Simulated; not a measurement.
# k-point convergence of GW for InP (F-43m)

Wanted: mesh convergence of the gap correction in InP (F-43m).

Program: an electronic-structure code. Level of theory: G0W0 on PBE, plane waves, PAW; PAW set soft_1. Results are calculated unless marked as measured.

## (1) The starting structure

The structure is cubic, space group F-43m (No. 216). Conventional cell: a = 5.869 Å, b = 5.869 Å, c = 5.869 Å, α = 90.00°, β = 90.00°, γ = 90.00°. In has 4 P at 2.54 Å nearest. Nearest to P lie 4 In at 2.54 Å. Farther neighbours are not listed.

Structure file:

```cif
data_structure
_symmetry_space_group_name_H-M 'F-43m'
_symmetry_Int_Tables_number 216
_cell_length_a 5.8687
_cell_length_b 5.8687
_cell_length_c 5.8687
_cell_angle_alpha 90.000
_cell_angle_beta 90.000
_cell_angle_gamma 90.000
_cell_volume 202.13
loop_
_atom_site_label
_atom_site_type_symbol
_atom_site_symmetry_multiplicity
_atom_site_Wyckoff_symbol
_atom_site_fract_x
_atom_site_fract_y
_atom_site_fract_z
_atom_site_occupancy
In1 In 4 a 0.00000 0.00000 0.00000 1
P1 P 4 d 0.25000 0.25000 0.75000 1
```

The cell and positions come from the Crystallography Open Database and are kept as given unless a step says otherwise.

## (2) The 4×4×4 mesh

Now the one-shot GW correction: screening in the RPA, then the self-energy of the levels asked for. This step takes PAW set soft_1 files.

The input, input.yaml:

```yaml
crystal:
  lattice:
    - [0.0, 2.93435, 2.93435]
    - [2.93435, 0.0, 2.93435]
    - [2.93435, 2.93435, 0.0]
  atoms:
    - { symbol: In, position: [0.0, 0.0, 0.0] }
    - { symbol: P, position: [0.25, 0.25, 0.25] }
kpoints:
  mp_grid: { grid: [4, 4, 4] }
hamiltonian:
  xc: pbe
  pseudopotentials: { kind: paw, paw: { folder: soft_1 } }
scf:
  occupations: { method: fixed }
gw:
  n_empty_bands: 114
  ecut_chi: 100
  qp_bands: [v2, c2]
  qp_kpoints: band_edges
  screening: { model: contour_deformation }
```

On the command line:

```
> dft run input.yaml --threads 3 --pin off --max-ram 92160MiB --backend cuda --events-out ev --progress --plain --runs-dir out --devices 1 --max-vram 13GiB
```

Numbers of over 12 decimals in the logs are rounded to 6 here.

Log:

```text
GPUs: using 1 of 1 available (devices: 1).
Engine: dft, x86_64-unknown-linux-gnu
Pseudopotentials: kind: paw
Pseudopotential: In, paw, valence charge 13, recommended cutoff 420 eV (normal), soft_1/In.paw
Pseudopotential: P, paw, valence charge 5, recommended cutoff 420 eV (normal), soft_1/P.paw
Functional definition: PBE
  parameter kappa = 0.804
  parameter beta = 0.066725
  exchange = pbe_x(kappa = kappa, mu = beta*pi^2/3)
  correlation = pbe_c(beta = beta)
device memory: the entry about to start is reckoned to put 0.8 GiB on a device that reports 48.8 GiB free (of which the cap on the GPU budget leaves the run 13.0 GiB)
GPU FFT provider: cuFFT
GPU libraries: cuBLAS 13.8.2, cuFFT 12.4.0, cuSOLVER 12.3.4
Crystal: 2 atoms, lattice volume = 50.532 Å³
Basis set: ecut = 420 eV, 965 PW (Γ)
Bands: 13, of which v1, the nominal top of the filled ones, is band 9 counted from 1 (8 counted from 0)
Symmetry: 24 space group operations
Space group: F-43m (ITA 216), of the structure as read, at distance tolerance 3.7e-5 Å
k-points: 8 of 64 (time reversal used)
Non-local potential: In, projectors of the file, l = 0: 2, l = 1: 2, l = 2: 2, l = 3: 1
Non-local potential: P, projectors of the file, l = 0: 2, l = 1: 2, l = 2: 1
PAW form: soft (Blöchl's): semilocal exchange-correlation on the pseudo side does not see the compensation charge
PAW one-centre angular grid: In, 590 points (default); XC on 64 Gauss nodes
PAW one-centre angular grid: P, 110 points (default); XC on 64 Gauss nodes
Initial density: superposition of atomic densities (chi_scale 0.1, normalization cell, long waves kept (reshape's long-wave potential 0.00 eV rms))
Initial wavefunctions: pseudopotential atomic-orbital guess
GPU buffer pool allocated for 27000 grid points (all kernels)
GPU transforms: local potential and band sums: pruned to the plane-wave sphere, on 27×27×27
Functional: x = pbe(κ = 0.804, μ = 0.219515), c = pbe(β = 0.066725)
SCF iter   1: F=—  HF=-6354.195331 eV  |F-HF|=—  |Δ(HF+E_count)|=         —  Δρ=3.59e-2  dr2=9.60e-1  ethr=3.10e-3  ⟨swp⟩=5.0  Hψ=565  notcnv=0  defer=11
preconditioner: auto → none  [insulator: Δε(μ)=0.973 eV  Ē_g=14.435 eV  n_scr=14 (ndim 8)  ℏωp=22.2 eV  f_vac=0.000  ε∞_Penn≈3.4]
SCF iter   2: F=—  HF=-6353.952275 eV  |F-HF|=—  |Δ(HF+E_count)|=   2.43e-1  Δρ=1.65e-2  dr2=9.73e-2  ethr=3.10e-3  ⟨swp⟩=3.1  Hψ=232  notcnv=0  defer=10
SCF iter   3: F=—  HF=-6353.943902 eV  |F-HF|=—  |Δ(HF+E_count)|=   8.37e-3  Δρ=6.57e-3  dr2=1.57e-2  ethr=5.41e-4  ⟨swp⟩=2.9  Hψ=181  notcnv=0  defer=12
SCF iter   4: F=—  HF=-6353.944594 eV  |F-HF|=—  |Δ(HF+E_count)|=   6.92e-4  Δρ=1.10e-3  dr2=4.30e-4  ethr=8.70e-5  ⟨swp⟩=3.6  Hψ=201  notcnv=0  defer=12
SCF iter   5: F=—  HF=-6353.944502 eV  |F-HF|=—  |Δ(HF+E_count)|=   9.29e-5  Δρ=2.34e-4  dr2=1.34e-5  ethr=2.39e-6  ⟨swp⟩=2.0  Hψ=196  notcnv=0  defer=12
SCF iter   6: F=—  HF=-6353.944518 eV  |F-HF|=—  |Δ(HF+E_count)|=   1.67e-5  Δρ=2.41e-5  dr2=2.07e-7  ethr=7.42e-8  ⟨swp⟩=2.1  Hψ=143  notcnv=0  defer=10
SCF iter   7: F=-6353.944518 eV  HF=-6353.944518 eV  |F-HF|=1.76e-9  |Δ(HF+E_count)|=   8.17e-8  Δρ=2.67e-6  dr2=3.45e-9  ethr=5.56e-10  ⟨swp⟩=6.1  Hψ=511  notcnv=0
SCF 1 converged in 7 iterations: F = -6353.944518 eV  dr2 = 3.45e-9
[...]
device memory: the entry about to start is reckoned to put 1.3 GiB on a device that reports 52.7 GiB free (of which the cap on the GPU budget leaves the run 13.0 GiB)
NSCF: frozen V_eff on 8 k-points
[...]
device memory: the entry about to start is reckoned to put 2.2 GiB on a device that reports 55.5 GiB free (of which the cap on the GPU budget leaves the run 13.0 GiB)
NSCF: frozen V_eff on 8 k-points
G₀W₀ screening: q 1/8
[... further progress lines ...]
device memory: the entry about to start is reckoned to put 0.3 GiB on a device that reports 58.1 GiB free (of which the cap on the GPU budget leaves the run 13.0 GiB)
NSCF: frozen V_eff on 1 k-points
SCF converged after 7 iterations
Free energy (F): -6353.944518 eV
Harris-Foulkes:  -6353.944518 eV  (|F-HF|=1.76e-9)
Internal energy: -6353.944518 eV  (E = F + TS)
E sigma→0 (E₀):  -6353.944518 eV
Fermi energy:    7.024351 eV
--- Per-component energies (eV) ---
  E_band       = -51.851010
  E_kinetic    = 288.184541
  E_local      = -1333.946846  (includes V_loc(G=0)·N_el)
  E_nonlocal   = 359.649910
  E_hartree    = 535.467426
  E_xc         = -215.485278
  E_vxc        = -150.017733  (∫ρ·V_xc dr)
  E_paw        = -4768.707758  (= ΣΔE_a)
  E_vpaw       = -286.655965  (= ΣTr[D̂ρ^β])
  E_aug_tail   = 0.000148  (compensation charges beyond the density's cutoff)
  E_ewald      = -1219.106662
  E_smearing   = -0.000000  (= −TS)
  E_closure    = 0.000000  (closes the sum)
  Σ components = -6353.944518   (vs F -6353.944518, Δ=0.00e0)
--- Band table (eV; the first three rows and the last of 8) ---
  k-point 0: bands = [... 5 lower, -4.4707, 7.0244, 7.0244, 7.0244, 7.7032, 11.0824, 11.0824, 11.0824]
  k-point 1: bands = [... 5 lower, -3.7977, 3.5794, 6.4669, 6.4669, 8.7915, 11.7822, 11.7822, 12.3239]
  k-point 2: bands = [... 5 lower, -2.7550, 1.2952, 6.0530, 6.0530, 8.4970, 11.8028, 11.8028, 14.1069]
  k-point 7: bands = [... 5 lower, -2.0233, 1.4178, 4.0771, 4.1163, 11.2988, 11.3753, 12.5556, 13.2142]
--- G₀W₀: contour deformation, 7 samples at zero and on the imaginary axis and 2 off it, 64 q-points, 114 empty bands' worth ---
  eigenvalues of the whole cell's RPA ε∞ on this k-mesh (on a slab, of 1 + 4πα/V) = 47.1678, 47.1678, 47.1678; static W/v taken at q = 0 is 0.021201
  bands read: the sum over 123 bands ends inside a degenerate multiplet in 3 slots, whose members it reads at an even weight; the widest, k=0: bands 122 to 124 (counted from 1) at 2/3 each
  gw.qp_kpoints: band_edges: 6 of 8 stored k-points solved, in 1 pass; an edge of the gap read off the rows below is read off those points alone
    valence top: of the k-points left out ik 5 came nearest to being solved in a further pass, in band 9 (counted from 1, as in the quasiparticle table): it holds the edge there only if its correction is more favourable than any solved in that band by at least 1.026 eV; those differ by 0.140 eV
    conduction bottom: of the k-points left out ik 4 came nearest to being solved in a further pass, in band 10 (counted from 1, as in the quasiparticle table): it holds the edge there only if its correction is more favourable than any solved in that band by at least 1.582 eV; those differ by 0.273 eV
    ik  band        ε_KS         Σx   Σc(E_QP)       V_xc       Z   E_QP_lin       E_QP  E_QP is
     0     8      7.0244   -16.9005     1.4935   -15.0680  0.7336     6.6798     6.6854  root
     0     9      7.0244   -16.9005     1.4935   -15.0680  0.7336     6.6798     6.6854  root
     0    10      7.7032    -9.9811    -3.9331   -14.0723  0.7538     7.8624     7.8614  root
     0    11     11.0824    -7.0394    -4.3672   -11.5529  0.7455    11.2297    11.2287  root
     1     8      6.4669   -16.4446     1.6421   -14.4281  0.7315     6.0851     6.0925  root
     1     9      6.4669   -16.4446     1.6421   -14.4281  0.7315     6.0851     6.0925  root
     1    10      8.7915    -8.8168    -4.0416   -12.9997  0.7527     8.9337     8.9329  root
     1    11     11.7822    -7.0653    -4.5719   -11.7924  0.7409    11.9385    11.9375  root
     2     8      6.0530   -16.2776     1.8145   -14.0610  0.7282     5.6421     5.6510  root
     2     9      6.0530   -16.2776     1.8145   -14.0610  0.7282     5.6421     5.6510  root
     2    10      8.4970    -8.7752    -3.9745   -12.8728  0.7560     8.6207     8.6202  root
     2    11     11.8028    -6.6802    -4.5386   -11.3294  0.7366    11.9139    11.9134  root
     3     8      5.6150   -15.8674     1.9030   -13.5396  0.7248     5.1795     5.1903  root
     3     9      5.6150   -15.8674     1.9030   -13.5396  0.7248     5.1795     5.1903  root
[...]
6    11      9.2746    -7.7438    -4.0160   -11.8226  0.7551     9.3376     9.3374  root
     7     8      4.0771   -15.3071     2.4638   -12.3513  0.7002     3.5698     3.5851  root
     7     9      4.1163   -14.6256     2.3261   -11.8208  0.7031     3.6208     3.6375  root
     7    10     11.2988    -6.9539    -4.2686   -11.2150  0.7406    11.2912    11.2912  root
     7    11     11.3753    -9.0184    -4.8752   -14.1990  0.7169    11.6852    11.6807  root
```

Elapsed: 13 s, on 1 × NVIDIA H100 80GB HBM3 (shared by 6 runs) with 3 threads of AMD EPYC 7R13 (Zen 3), shared host; peak memory 1 GiB; 5.5 s of CPU time.

Reading the cycles: dr2 is the Hartree energy of the density residual (eV), the measure of convergence; HF is the Harris–Foulkes estimate of the energy, which meets the free energy F at convergence.

Numbers from this step:

```yaml
bands_summed: 123
rpa_eps_infinity_on_this_mesh_eigenvalues: 47.17, 47.17, 47.17
plane_waves_in_the_screening_matrix: 113
q_points_in_the_mesh: 64
g0w0_gap_on_the_mesh: 1.176 eV
k_of_the_valence_top: 0, 0, 0
k_of_the_conduction_bottom: 0, 0, 0
starting_gap_on_the_mesh: 0.6788 eV
z_at_the_valence_top: 0.7336
z_at_the_conduction_bottom: 0.7538
least_direct_g0w0_gap_on_the_computed_points: 1.176 eV
```

The gap on the mesh goes from 0.68 eV to 1.18 eV, a correction of +0.50 eV. Between the two edge states, bare exchange in place of the xc potential would open the gap by 5.92 eV, and correlation takes back 5.43 eV.

## (3) The 6×6×6 mesh

A second mesh at equal bands and cutoff isolates the sampling error.

input.yaml, as its differences from that of step 2:

```diff
@@ -9,3 +9,3 @@
 kpoints:
-  mp_grid: { grid: [4, 4, 4] }
+  mp_grid: { grid: [6, 6, 6] }
 hamiltonian:
```

Log:

```text
GPUs: using 1 of 1 available (devices: 1).
[...]
GPU FFT provider: cuFFT
GPU libraries: cuBLAS 13.8.2, cuFFT 12.4.0, cuSOLVER 12.3.4
Crystal: 2 atoms, lattice volume = 50.532 Å³
Basis set: ecut = 420 eV, 965 PW (Γ)
Bands: 13, of which v1, the nominal top of the filled ones, is band 9 counted from 1 (8 counted from 0)
Symmetry: 24 space group operations
[...]
k-points: 16 of 216 (time reversal used)
[...]
GPU buffer pool allocated for 27000 grid points (all kernels)
[...]
SCF iter   1: F=—  HF=-6354.269611 eV  |F-HF|=—  |Δ(HF+E_count)|=         —  Δρ=3.47e-2  dr2=8.92e-1  ethr=3.10e-3  ⟨swp⟩=5.1  Hψ=1106  notcnv=0  defer=26
[...]
SCF iter   6: F=-6354.042192 eV  HF=-6354.042192 eV  |F-HF|=1.57e-7  |Δ(HF+E_count)|=   1.28e-5  Δρ=1.35e-5  dr2=9.32e-8  ethr=5.56e-10  ⟨swp⟩=5.6  Hψ=1257  notcnv=0
SCF 1 converged in 6 iterations: F = -6354.042192 eV  dr2 = 9.32e-8
[...]
0     8      6.9862   -16.6645     1.2409   -15.0695  0.7362     6.6248     6.6322  root
     0     9      6.9862   -16.6645     1.2409   -15.0695  0.7362     6.6248     6.6322  root
     0    10      7.6763   -10.3303    -3.5694   -14.0695  0.7590     7.8474     7.8462  root
     0    11     11.0711    -7.1192    -4.2545   -11.5568  0.7479    11.2559    11.2542  root
     1     8      6.6837   -16.4055     1.3377   -14.6925  0.7351     6.2996     6.3083  root
     1     9      6.6837   -16.4055     1.3377   -14.6925  0.7351     6.2996     6.3083  root
     1    10      8.7735    -9.6107    -3.7037   -13.4834  0.7537     8.9437     8.9424  root
     1    11     11.4712    -7.6119    -4.3640   -12.1269  0.7375    11.6233    11.6221  root
[...]
12     8      4.6780   -15.4801     2.1735   -12.8206  0.7140     4.1714     4.1920  root
    12     9      4.6780   -15.4801     2.1735   -12.8206  0.7140     4.1714     4.1920  root
    12    10      8.7534    -6.5485    -3.6182   -10.0980  0.7688     8.6849     8.6846  root
    12    11      9.2533    -7.8611    -3.8773   -11.8422  0.7581     9.3577     9.3572  root
[key lines of the parts left out:]
SCF converged after 6 iterations
Free energy (F): -6354.042192 eV
Fermi energy:    6.986248 eV
```

Run time: 16 s. Hardware: 1 × NVIDIA H100 80GB HBM3 (shared by 6 runs) with 3 threads; peak memory 1.1 GiB.

Numbers from this step:

```
bands summed                                 : 123
RPA ε∞ on this mesh (eigenvalues)            : 20.64, 20.64, 20.64
plane waves in the screening matrix          : 113
q-points in the mesh                         : 216
G0W0 gap on the mesh                         : 1.214 eV
k of the valence top                         : 0, 0, 0
k of the conduction bottom                   : 0, 0, 0
starting gap on the mesh                     : 0.6901 eV
Z at the valence top                         : 0.7362
Z at the conduction bottom                   : 0.7590
least direct G0W0 gap on the computed points : 1.214 eV
```

Against the run with 4×4×4 mesh, 114 empty bands, screening to 100 eV, PAW set soft_1 files, the gap moves by +0.04 eV.

## (4) The 8×8×8 mesh

input.yaml, as its differences from that of step 3:

```diff
@@ -9,3 +9,3 @@
 kpoints:
-  mp_grid: { grid: [6, 6, 6] }
+  mp_grid: { grid: [8, 8, 8] }
 hamiltonian:
```

Log:

```text
GPUs: using 1 of 1 available (devices: 1).
[...]
GPU FFT provider: cuFFT
GPU libraries: cuBLAS 13.8.2, cuFFT 12.4.0, cuSOLVER 12.3.4
Crystal: 2 atoms, lattice volume = 50.532 Å³
Basis set: ecut = 420 eV, 965 PW (Γ)
Bands: 13, of which v1, the nominal top of the filled ones, is band 9 counted from 1 (8 counted from 0)
Symmetry: 24 space group operations
[...]
k-points: 29 of 512 (time reversal used)
[...]
1    11     11.2196    -7.4660    -4.2354   -11.8760  0.7509    11.3956    11.3943  root
[...]
28     8      4.0456   -15.3205     2.4269   -12.3665  0.7048     3.4931     3.5185  root
    28     9      4.0881   -14.6355     2.2796   -11.8378  0.7092     3.5458     3.5700  root
    28    10     11.2704    -6.9469    -4.2198   -11.2252  0.7447    11.3290    11.3288  root
    28    11     11.3442    -9.0201    -4.8331   -14.2085  0.7207    11.7073    11.6994  root
[key lines of the parts left out:]
SCF converged after 7 iterations
Free energy (F): -6354.052871 eV
Fermi energy:    6.980278 eV
```

The job ended after 24 s (1 × NVIDIA H100 80GB HBM3 (shared by 6 runs) with 3 threads; peak memory 1.2 GiB; 40 s of CPU time).

This step gave:

```
bands summed                                 : 123
RPA ε∞ on this mesh (eigenvalues)            : 14.28, 14.28, 14.28
plane waves in the screening matrix          : 113
G0W0 gap on the mesh                         : 1.240 eV
k of the valence top                         : 0, 0, 0
k of the conduction bottom                   : 0, 0, 0
starting gap on the mesh                     : 0.6922 eV
least direct G0W0 gap on the computed points : 1.240 eV
```

Against the run with 6×6×6 mesh, 114 empty bands, screening to 100 eV, PAW set soft_1 files, the gap moves by +0.03 eV.

## (5) The meshes together

Times are wall times on 1 × NVIDIA H100 80GB HBM3 (shared by 6 runs) with 3 threads of AMD EPYC 7R13 (Zen 3), shared host, good to a factor of about two.

| mesh | points | irreducible | start (eV) | G0W0 (eV) | shift (eV) | RPA ε∞ (mean) | time |
| --- | --- | --- | --- | --- | --- | --- | --- |
| 4×4×4 | 64 | 8 | 0.679 | 1.176 | +0.497 | 47.17 | 13 s |
| 6×6×6 | 216 | 16 | 0.690 | 1.214 | +0.524 | 20.64 | 16 s |
| 8×8×8 | 512 | 29 | 0.692 | 1.240 | +0.548 | 14.28 | 24 s |

## (6) Outcome

| Quantity | Value |
| --- | --- |
| 4×4×4 | 1.176 eV (shift +0.497) |
| 6×6×6 | 1.214 eV (shift +0.524) |
| 8×8×8 | 1.240 eV (shift +0.548) |
| settings | PBE start, 114 empty bands, 100 eV |

**Reading.** The shift is +0.50 eV on 4×4×4 and +0.55 eV on 8×8×8; the last step moves it by +0.024 eV. The RPA ε∞ (mean) ranges from 14.28 to 47.17 and ends at 14.28; the coarsest mesh overstates it. Bands and cutoff are modest here, so the values stand off the basis limit. The many-body steps are scalar-relativistic: spin-orbit coupling is not in them.

[Paths, hosts, dates, memory and timing lines, banners, echoed tables and standing remarks are left out of the program output.]

[Logs are printed without paths, hosts, clocks, repeated set-up lines and the standing remarks that a program may print on its own settings, such as how far it seeks lower states.]

[Runs of the session that timed out or met a known fault of the program may be left out.]

[Cells called generated may have been cut or substituted from an entry of the Crystallography Open Database or the Materials Project.]

[Hosts, paths, dates, database ids (printed as entryN), source tags and the programs' standing remarks are cut or masked in the printed files.]
